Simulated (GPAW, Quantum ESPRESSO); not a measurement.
# O K-edge XANES of KClO3 (R3m)

Aim: the O K edge of KClO3 (R3m) by two routes, a Lanczos recursion (XSpectra) and a sum over empty bands (GPAW), to see which features are robust.

Main program and level: Quantum ESPRESSO 7.5; core-hole supercells, plane-wave PAW LDA (first program; GPAW 26.7.0 follows as the second).

## Step 1: Starting point

It takes space group R3m (No. 160, trigonal). Conventional cell: a = 5.824 Å, b = 5.824 Å, c = 9.105 Å, α = 90.00°, β = 90.00°, γ = 120.00°. Nearest to K lie 9 O at 2.92 to 3.06 Å. Nearest to Cl lie 3 O at 1.51 Å. Nearest to O lie 1 Cl at 1.51 Å and 3 K at 2.92 to 3.06 Å. Farther neighbours and most contacts between anions are not listed.

## Step 2: The field without a hole (Quantum ESPRESSO)

A plain self-consistent run shows whether there is a gap, which decides the set-up of the core-hole run.

scf.in

```
&control
   calculation='scf', prefix='x', pseudo_dir='../pp', outdir='tmp', tprnfor=.true.
/
&system
   ibrav=0, nat=5, ntyp=4, nbnd=21
   ecutwfc=50, ecutrho=360
   occupations='smearing', smearing='mv', degauss=0.015
/
&electrons
   conv_thr=5.0e-08, electron_maxstep=120
   mixing_beta=0.5
/
ATOMIC_SPECIES
K 1.0 K.lda-spn-kjpaw.UPF
Cl 1.0 Cl.lda-nl-kjpaw.UPF
O3 1.0 O.lda-n-kjpaw.UPF
O 1.0 O.lda-n-kjpaw.UPF
CELL_PARAMETERS angstrom
  2.91200820 1.68124872 3.03490340
  -2.91200820 1.68124872 3.03490340
  0.00000000 -3.36249744 3.03490340
ATOMIC_POSITIONS crystal
K    0.98146300 0.98146300 0.98146300
Cl   0.48913600 0.48913600 0.48913600
O3   0.41275200 0.41275200 0.82886100
O    0.41275200 0.82886100 0.41275200
O    0.82886100 0.41275200 0.41275200
K_POINTS automatic
6 6 6 0 0 0
```

K.lda-spn-kjpaw.ld1.in

```
&input
   title='K', zed=19., rel=1, iswitch=3, dft='PZ',
   config='[Ar] 4s1 4p0 3d-1'
/
&inputp
   file_pseudopw='K.lda-spn-kjpaw.UPF', author='',
   lpaw=.true.,
   pseudotype=3,
   lloc=-1,
   rcloc=1.5,
   which_augfun='PSQ',
   rmatch_augfun_nc=.true.,
   nlcc=.true.,
   new_core_ps=.true.,
   rcore=1.0,
   tm=.true.,
   lgipaw_reconstruction=.true., use_paw_as_gipaw=.true.
/
6
3S  1  0  2.00  0.00  1.20  1.30  0.0
4S  2  0  1.00  0.00  1.20  1.30  0.0
3P  2  1  6.00  0.00  1.40  1.60  0.0
4P  3  1  0.00  0.00  1.40  1.60  0.0
3D  3  2  0.00  0.05  1.20  1.70  0.0
3D  3  2  0.00  1.00  1.20  1.70  0.0
```

Cl.lda-nl-kjpaw.ld1.in

```
&input
   title='Cl', zed=17., rel=1, iswitch=3, dft='PZ',
   config='[Ne] 3s2 3p5 3d-1'
/
&inputp
   file_pseudopw='Cl.lda-nl-kjpaw.UPF', author='',
   lpaw=.true.,
   pseudotype=3,
   lloc=2,
   which_augfun='PSQ',
   rmatch_augfun_nc=.true.,
   nlcc=.true.,
   new_core_ps=.true.,
   rcore=1.3,
   tm=.true.,
   lgipaw_reconstruction=.true., use_paw_as_gipaw=.true.
/
5
3S  1  0  2.00  0.00  1.20  1.30  0.0
3S  1  0  0.00  6.20  1.20  1.30  0.0
3P  2  1  5.00  0.00  1.30  1.60  0.0
3P  2  1  0.00  3.20  1.30  1.60  0.0
3D  3  2  0.00  1.50  1.10  1.10  0.0
```

O.lda-n-kjpaw.ld1.in

```
&input
   title='O', zed=8., rel=1, iswitch=3, dft='PZ',
   config='[He] 2s2 2p4'
/
&inputp
   file_pseudopw='O.lda-n-kjpaw.UPF', author='',
   lpaw=.true.,
   pseudotype=3,
   lloc=-1,
   rcloc=1.1,
   which_augfun='PSQ',
   rmatch_augfun_nc=.true.,
   nlcc=.true.,
   new_core_ps=.true.,
   rcore=0.7,
   tm=.true.,
   lgipaw_reconstruction=.true., use_paw_as_gipaw=.true.
/
4
2S  1  0  2.00  0.00  1.00  1.30  0.0
2S  1  0  0.00  1.00  1.00  1.30  0.0
2P  2  1  4.00  0.00  0.90  1.35  0.0
2P  2  1  0.00  0.05  0.90  1.35  0.0
```

The run is started by

```bash
OMP_NUM_THREADS=1 mpirun --oversubscribe --bind-to none -np 4 pw.x -nk 4 -in scf.in > scf.out
```

The program printed:

```text
     [... banner and references ...]
using ibrav=0 with symmetry is DISCOURAGED, use correct ibrav instead

     G-vector sticks info
     --------------------

     Using Slab Decomposition

     bravais-lattice index     =            0
     lattice parameter (alat)  =       8.5597  a.u.
     unit-cell volume          =     601.6131 (a.u.)^3
     number of atoms/cell      =            5
     number of atomic types    =            4
     number of electrons       =        34.00
     number of Kohn-Sham states=           21
     kinetic-energy cutoff     =      50.0000  Ry
     charge density cutoff     =     360.0000  Ry
     scf convergence threshold =      5.0E-08
     mixing beta               =       0.5000
     number of iterations used =            8  plain     mixing
     Exchange-correlation= SLA  PZ   NOGX NOGC
                           (   1   1   0   0   0   0   0)

     celldm(1)=   8.559652  celldm(2)=   0.000000  celldm(3)=   0.000000
     celldm(4)=   0.000000  celldm(5)=   0.000000  celldm(6)=   0.000000

     crystal axes: (cart. coord. in units of alat)
               a(1) = (   0.642888   0.371172   0.670020 )
               a(2) = (  -0.642888   0.371172   0.670020 )
               a(3) = (   0.000000  -0.742343   0.670020 )

     reciprocal axes: (cart. coord. in units 2 pi/alat)
               b(1) = (  0.777740  0.449029  0.497498 )
               b(2) = ( -0.777740  0.449029  0.497498 )
               b(3) = (  0.000000 -0.898057  0.497498 )

     ../pp/K.lda-spn-kjpaw.UPF
     Pseudo is Projector augmented-wave + core cor, Zval =  9.0
     Shape of augmentation charge: PSQ
     Using radial grid of 1165 points,  6 beta functions with:
                l(1) =   0
                l(2) =   0
                l(3) =   1
                l(4) =   1
                l(5) =   2
[...]
Q(r) pseudized with 0 coefficients

     PseudoPot. #2 for Cl:     Pseudo is Projector augmented-wave + core cor, Zval =  7.0

     ../pp/O.lda-n-kjpaw.UPF
     Pseudo is Projector augmented-wave + core cor, Zval =  6.0
     Shape of augmentation charge: PSQ
     Using radial grid of 1095 points,  4 beta functions with:
[...]
Q(r) pseudized with 0 coefficients

     ../pp/O.lda-n-kjpaw.UPF
     Pseudo is Projector augmented-wave + core cor, Zval =  6.0
     Shape of augmentation charge: PSQ
     Using radial grid of 1095 points,  4 beta functions with:
[...]
l(2) =   0
                l(3) =   1
                l(4) =   1
     Q(r) pseudized with 0 coefficients

     atomic species   valence    mass     pseudopotential
     K                 9.00     1.00000     K ( 1.00)
     Cl                7.00     1.00000     Cl( 1.00)
     O3                6.00     1.00000     O ( 1.00)
     O                 6.00     1.00000     O ( 1.00)

      2 Sym. Ops. (no inversion) found

   Cartesian axes

     site n.     atom                  positions (alat units)
         1        K      tau(   1) = (   0.0000000   0.0000000   1.9727990  )
         2        Cl     tau(   2) = (   0.0000000  -0.0000000   0.9831924  )
         3        O3     tau(   3) = (  -0.0000000  -0.3088957   1.1084573  )
         4        O      tau(   4) = (  -0.2675115   0.1544478   1.1084573  )
         5        O      tau(   5) = (   0.2675115   0.1544478   1.1084573  )

     number of k points=    68  Marzari-Vanderbilt smearing, width (Ry)=  0.0150
                       cart. coord. in units 2pi/alat
        k(    1) = (   0.0000000   0.0000000   0.0000000), wk =   0.0092593
        k(    2) = (   0.0000000  -0.1496762   0.0829163), wk =   0.0185185
        k(    3) = (   0.0000000  -0.2993524   0.1658326), wk =   0.0185185
        k(    4) = (   0.0000000   0.4490286  -0.2487489), wk =   0.0092593
        k(    5) = (  -0.1296234  -0.0748381   0.1658326), wk =   0.0370370
[...]
k =-0.0000 0.1497 0.1658 (  3605 PWs)   bands (ev):

[...]
k = 0.2592 0.0000 0.2487 (  3600 PWs)   bands (ev):

[...]
k =-0.1296 0.2245 0.2487 (  3600 PWs)   bands (ev):

[...]
k =-0.3889-0.3742-0.1658 (  3588 PWs)   bands (ev):

[...]
k = 0.5185-0.1497-0.1658 (  3588 PWs)   bands (ev):

[...]
k =-0.2592-0.2994-0.0829 (  3596 PWs)   bands (ev):

[...]
k = 0.3889-0.0748-0.0829 (  3596 PWs)   bands (ev):

[...]
k = 0.2592-0.0000 0.0000 (  3597 PWs)   bands (ev):

[...]
k =-0.0000 0.2994 0.3317 (  3586 PWs)   bands (ev):

[...]
k =-0.3889-0.5239-0.0829 (  3589 PWs)   bands (ev):

[...]
k = 0.6481-0.0748-0.0829 (  3589 PWs)   bands (ev):

[...]
k = 0.5185-0.0000-0.0000 (  3580 PWs)   bands (ev):

[...]
k =-0.0000-0.4490-0.4975 (  3596 PWs)   bands (ev):

[...]
k = 0.1296 0.0748 0.3317 (  3599 PWs)   bands (ev):

[...]
k =-0.5185-0.2994-0.0829 (  3581 PWs)   bands (ev):

[...]
k =-0.3889-0.2245 0.0000 (  3595 PWs)   bands (ev):

[...]
k =-0.2592-0.1497 0.0829 (  3600 PWs)   bands (ev):

[...]
k = 0.0000 0.1497 0.4146 (  3601 PWs)   bands (ev):

[...]
k =-0.5185-0.4490-0.0000 (  3581 PWs)   bands (ev):

[...]
k = 0.6481-0.2245-0.0000 (  3581 PWs)   bands (ev):

[...]
k =-0.3889-0.3742 0.0829 (  3589 PWs)   bands (ev):

[...]
k = 0.5185-0.1497 0.0829 (  3589 PWs)   bands (ev):

[...]
k =-0.2592-0.2994 0.1658 (  3592 PWs)   bands (ev):

[...]
k = 0.3889-0.0748 0.1658 (  3592 PWs)   bands (ev):

[...]
k =-0.0000-0.5987-0.4146 (  3585 PWs)   bands (ev):

[...]
k =-0.3889 0.3742-0.3317 (  3586 PWs)   bands (ev):

[...]
k =-0.1296-0.5239-0.3317 (  3586 PWs)   bands (ev):

[...]
k =-0.2592 0.4490-0.2487 (  3604 PWs)   bands (ev):

[...]
k = 0.0000-0.4490-0.2487 (  3577 PWs)   bands (ev):

[...]
k =-0.6481-0.3742 0.0829 (  3588 PWs)   bands (ev):

[...]
k =-0.5185-0.2994 0.1658 (  3584 PWs)   bands (ev):

[...]
1.6559   7.1746   7.4150   8.2971   9.5754

          k = 0.0000-0.7484-0.3317 (  3586 PWs)   bands (ev):

[...]
-4.8119  -4.4731  -4.3855  -1.0047  -0.9461   0.5614   0.6469   1.4775
     1.7340   6.9661   7.0183   7.7656   9.7823

          k =-0.5185 0.4490-0.2487 (  3584 PWs)   bands (ev):

   -25.4338 -22.1160 -16.9841 -16.9756  -9.3551  -9.1737  -9.1607  -8.8299
    -4.8698  -4.4948  -4.4078  -1.0663  -0.9264   0.4632   0.5932   1.3924
     1.7099   7.0762   7.2117   8.1394   9.7285

     the Fermi energy is     4.5277 ev

!    total energy              =    -308.50923874 Ry
     total all-electron energy =     -2570.251588 Ry
     estimated scf accuracy    <       0.00000003 Ry
     smearing contrib. (-TS)   =      -0.00000000 Ry
     internal energy E=F+TS    =    -308.50923874 Ry

     The total energy is F=E-TS. E is the sum of the following terms:
     one-electron contribution =     -86.81327903 Ry
     hartree contribution      =      59.00354018 Ry
     xc contribution           =     -39.96482927 Ry
     ewald contribution        =    -115.32833659 Ry
     one-center paw contrib.   =    -125.40633403 Ry

     convergence has been achieved in  12 iterations

     Forces acting on atoms (cartesian axes, Ry/au):

     atom    1 type  1   force =    -0.00000000   -0.00000333    0.00495515
     atom    2 type  2   force =     0.00000000   -0.00000126   -0.00715307
     atom    3 type  3   force =    -0.00000000    0.00055628    0.00073000
     atom    4 type  4   force =     0.00047612   -0.00027584    0.00073396
     atom    5 type  4   force =    -0.00047612   -0.00027584    0.00073396

     Total force =     0.008846     Total SCF correction =     0.000336

     XML data file, charge density, pseudopotentials, collected wavefunctions

=------------------------------------------------------------------------------=
   JOB DONE.
=------------------------------------------------------------------------------=
```

The job ended after 49 s (4 MPI ranks of Arm Neoverse N1, shared host; peak memory 0.17 GiB; 3.3 min of CPU time).

Absorbing atoms carry a label of their own (element plus a letter or digit), as the spectrum program needs them as separate species.

The mesh shows a gap of 5.08 eV, so the hole is first treated in a charged cell, without the excited electron.

## Step 3: Spectrum without a core hole, O atom 3 (Quantum ESPRESSO)

Without a hole the spectrum is the empty density of states of the right symmetry on the absorber, weighted by matrix elements. It needs only the small cell and serves as the baseline.

The absorber has 1 Cl at 1.51 Å (terminal, site symmetry m).

xspectra.in

```
&input_xspectra
   calculation='xanes_dipole', edge='K'
   prefix='x', outdir='tmp', xiabs=3, xe0=4.3237
   xonly_plot=.false., x_save_file='xanes.sav'
   xniter=3000, xcheck_conv=20, xerror=0.005
   xcoordcrys=.false., xepsilon(1)=1, xepsilon(2)=0, xepsilon(3)=0
/
&plot
   xnepoint=413, xemin=-10, xemax=45, terminator=.true., cut_occ_states=.true.
   xgamma=0.4
/
&pseudos
   filecore='../O.wfc'
/
&cut_occ
   cut_desmooth=0.1, cut_stepl=0.05, cut_stepu=0.05, cut_ierror=1e-5
/
5 5 5 0 0 0
```

The run is started by

```bash
OMP_NUM_THREADS=1 mpirun --oversubscribe --bind-to none -np 4 xspectra.x -nk 4 -in xspectra.in > xspectra.out
```

The program printed:

```text
     [... banner and references ...]
Reading input_file

     calculation: xanes_dipole

     xepsilon  [cartesian coordinates]:   1.000000   0.000000   0.000000

     xonly_plot: FALSE
        => complete calculation: Lanczos + spectrum plot

     filecore (core-wavefunction file): ../O.wfc

     main plot parameters:
        cut_occ_states: TRUE
        gamma_mode:  constant
        -> using xgamma [eV]:  0.40
        xemin [eV]: -10.00
        xemax [eV]:  45.00
        xnepoint:  413
        xe0 [eV]:   4.323700 (energy zero read in input file)

[...]
Results of STEP 1 successfully written in x_save_file
     x_save_file name:
     ->  xanes.sav
     x_save_file version:  2

     ... End STEP 1 ...

     ... Begin STEP 2 ...

     The spectrum is calculated using the following parameters:
        xe0 [eV]:    4.3237
        the occupied states are elimintate from the spectrum
        xemin [eV]: -10.00
        xemax [eV]:  45.00
        xnepoint:  413
        constant broadening parameter [eV]:    0.400
        Core level energy [eV]:  -543.1
         (from electron binding energy of neutral atoms in X-ray data booklet)

     Cross-section successfully written in xanes.dat

     ... End STEP 2 ...

                                END JOB XSpectra
```

It took 2.2 min on 4 MPI ranks; peak memory 0.12 GiB; 9 min of CPU time.

The O K spectrum, O atom 3, no core hole (energy from the lowest empty level; intensity scaled to a mean of 1 over the first 20 eV; the points at xe0, where the cut of filled states can leave a spike, are interpolated; polarised curves are means over the symmetry-equivalent atoms):

| E (eV) | isotropic | ε ⊥ c | ε ∥ c |
| --- | --- | --- | --- |
| -2.0 | 0.12 | 0.12 | 0.11 |
| -1.0 | 0.26 | 0.26 | 0.25 |
| 0.0 | 1.13 | 1.08 | 1.22 |
| 1.0 | 2.56 | 2.59 | 2.48 |
| 2.0 | 2.54 | 3.14 | 1.33 |
| 3.0 | 0.89 | 0.96 | 0.74 |
| 4.0 | 0.99 | 1.17 | 0.63 |
| 5.0 | 1.35 | 1.66 | 0.73 |
| 6.0 | 0.72 | 0.85 | 0.45 |
| 7.0 | 0.79 | 0.84 | 0.70 |
| 8.0 | 0.75 | 0.71 | 0.82 |
| 9.0 | 0.79 | 0.78 | 0.80 |
| 10.0 | 1.09 | 1.08 | 1.10 |
| 11.0 | 0.93 | 0.78 | 1.24 |
| 12.0 | 0.72 | 0.62 | 0.92 |
| 13.0 | 0.61 | 0.64 | 0.54 |
| 14.0 | 0.59 | 0.65 | 0.46 |
| 15.0 | 0.56 | 0.63 | 0.41 |
| 16.0 | 0.64 | 0.67 | 0.58 |
| 17.0 | 0.66 | 0.60 | 0.78 |
| 18.0 | 0.79 | 0.71 | 0.94 |
| 19.0 | 0.76 | 0.77 | 0.73 |
| 20.0 | 0.78 | 0.79 | 0.76 |
| 21.0 | 0.89 | 0.90 | 0.85 |
| 22.0 | 0.76 | 0.75 | 0.78 |
| 23.0 | 0.64 | 0.66 | 0.60 |
| 24.0 | 0.55 | 0.56 | 0.55 |
| 25.0 | 0.51 | 0.55 | 0.43 |
| 26.0 | 0.55 | 0.61 | 0.44 |
| 27.0 | 0.50 | 0.52 | 0.46 |
| 28.0 | 0.55 | 0.56 | 0.53 |
| 29.0 | 0.54 | 0.56 | 0.51 |
| 30.0 | 0.47 | 0.50 | 0.43 |
| 31.0 | 0.47 | 0.47 | 0.46 |
| 32.0 | 0.46 | 0.46 | 0.46 |

Main maxima below 24 eV (height): 1.6 eV (2.79), 3.7 eV (1.03), 5.1 eV (1.37), 7.5 eV (0.87), 9.8 eV (1.17) and 21.1 eV (0.90). A K edge sees empty p states on the absorber.

## Step 4: Another broadening

The final state's lifetime shortens with energy, so measured features broaden above the edge; the saved Lanczos coefficients are redrawn with a width that grows.

xspectra_plot.in

```
&input_xspectra
   calculation='xanes_dipole', edge='K'
   prefix='x', outdir='tmp', xiabs=3, xe0=4.3237
   xonly_plot=.true., x_save_file='xanes.sav'
   xniter=3000, xcheck_conv=20, xerror=0.005
   xcoordcrys=.false., xepsilon(1)=1, xepsilon(2)=0, xepsilon(3)=0
/
&plot
   xnepoint=413, xemin=-10, xemax=45, terminator=.true., cut_occ_states=.true.
   gamma_mode='variable', gamma_energy(1)=4, gamma_energy(2)=25, gamma_value(1)=0.3, gamma_value(2)=2.5
/
&pseudos
   filecore='../O.wfc'
/
&cut_occ
   cut_desmooth=0.1, cut_stepl=0.05, cut_stepu=0.05, cut_ierror=1e-5
/
5 5 5 0 0 0
```

The run is started by

```bash
OMP_NUM_THREADS=1 xspectra.x -in xspectra_plot.in > xspectra_plot.out
```

The program printed:

```text
     [... banner and references ...]
Reading input_file
     -------------------------------------------------------------------------

     calculation: xanes_dipole

     xonly_plot: TRUE
        => only the spectrum plot

     main plot parameters:
        cut_occ_states: TRUE
        gamma_mode:  variable
        -> first, constant up to point ( 4.00, 0.30) [eV]
        -> then, linear up to point (25.00, 2.50) [eV]
        -> finally, constant up to xemax
        xemin [eV]: -10.00
        xemax [eV]:  45.00
        xnepoint:  413
[...]
xemin [eV]: -10.00
        xemax [eV]:  45.00
        xnepoint:  413
        energy-dependent broadening parameter:
         -> first, constant up to point ( 4.00, 0.30) [eV]
         -> then, linear up to point (25.00, 2.50) [eV]
         -> finally, constant up to xemax
        Core level energy [eV]:  -543.1
         (from electron binding energy of neutral atoms in X-ray data booklet)

     Cross-section successfully written in xanes.dat

     -------------------------------------------------------------------------
                                END JOB XSpectra
     -------------------------------------------------------------------------
[key lines of the parts left out:]
Fermi level [eV]:   1.7819
```

Elapsed: 7.3 s, on 1 MPI rank; peak memory 0.05 GiB.

With a Lorentzian half width 0.3 eV up to 4 eV, rising linearly to 2.5 eV at 25 eV (counted from xe0, 2.5 eV below the zero used here), the maxima are 0.5 eV (2.70), 1.6 eV (2.95), 4.9 eV (1.16), 9.9 eV (0.90) and 19.5 eV (0.70).

## Step 5: Supercell without a hole, the energy reference (Quantum ESPRESSO)

The photon energy needs a difference of total energies, so the cell and mesh of the coming hole run are first run without a hole.

scf.in

```
&control
   calculation='scf', prefix='x', pseudo_dir='../pp', outdir='tmp', tprnfor=.true.
/
&system
   ibrav=0, nat=10, ntyp=3, nbnd=38
   ecutwfc=50, ecutrho=360
   occupations='fixed'
/
&electrons
   conv_thr=1.0e-07, electron_maxstep=120
   mixing_beta=0.5
/
ATOMIC_SPECIES
K 1.0 K.lda-spn-kjpaw.UPF
Cl 1.0 Cl.lda-nl-kjpaw.UPF
O 1.0 O.lda-n-kjpaw.UPF
CELL_PARAMETERS angstrom
  -5.82401640 0.00000000 0.00000000
  2.91200820 -5.04374615 0.00000000
  2.91200820 -1.68124872 6.06980680
ATOMIC_POSITIONS crystal
K    0.49073150 0.50926850 0.47219450
K    0.99073150 0.00926850 0.97219450
Cl   0.24456800 0.75543200 0.73370400
Cl   0.74456800 0.25543200 0.23370400
O    0.41443050 0.00167850 0.82718250
O    0.91443050 0.50167850 0.32718250
O    0.41443050 0.58556950 0.82718250
O    0.91443050 0.08556950 0.32718250
O    0.99832150 0.58556950 0.82718250
O    0.49832150 0.08556950 0.32718250
K_POINTS automatic
4 4 4 0 0 0
```

The run is started by

```bash
OMP_NUM_THREADS=1 mpirun --oversubscribe --bind-to none -np 4 pw.x -nk 4 -in scf.in > scf.out
```

The program printed:

```text
     [... banner and references ...]
[banner, memory and clock lines left out]
Found identity + ( -0.5000  0.5000 -0.5000) symmetry
     This is a supercell, fractional translations are disabled
     using ibrav=0 with symmetry is DISCOURAGED, use correct ibrav instead

     G-vector sticks info

     bravais-lattice index     =            0
     lattice parameter (alat)  =      11.0058  a.u.
     unit-cell volume          =    1203.2262 (a.u.)^3
     number of atoms/cell      =           10
[...]
Forces acting on atoms (cartesian axes, Ry/au):

     atom    1 type  1   force =     0.00000000    0.00000000    0.00498212
     atom    2 type  1   force =     0.00000000    0.00000000    0.00498334
     atom    3 type  2   force =    -0.00000000   -0.00000000   -0.00722648
[...]
atom    9 type  3   force =    -0.00039955   -0.00023068    0.00075048
     atom   10 type  3   force =    -0.00039753   -0.00022951    0.00074814

     Total force =     0.012604     Total SCF correction =     0.000590

     XML data file, charge density, pseudopotentials, collected wavefunctions
[key lines of the parts left out:]
!    total energy              =    -617.01848303 Ry
convergence has been achieved in  17 iterations
```

It took 93 s on 4 MPI ranks; peak memory 0.27 GiB; 6.2 min of CPU time.

Reference energy: -69940.109 eV with the cores included.

[end of part 1 of 6]

[Banner, clock and machine lines of the logs are left out without a mark of their own.]

[Logs are printed without paths, hosts, clocks, repeated set-up lines and the standing remarks that a program may print on its own settings, such as how far it seeks lower states.]

[Hosts, paths, dates, database ids (printed as entryN), source tags and the programs' standing remarks are cut or masked in the printed files.]

[Lists of maxima count a maximum above −3 eV only where it reaches 4 % of the highest in the window and stands out from its surroundings by 2 % of it (1.5 % where it reaches 55 %); shoulders and weaker maxima are passed over, and of the rest the first, up to two pre-edge ones and the few strongest are named.]
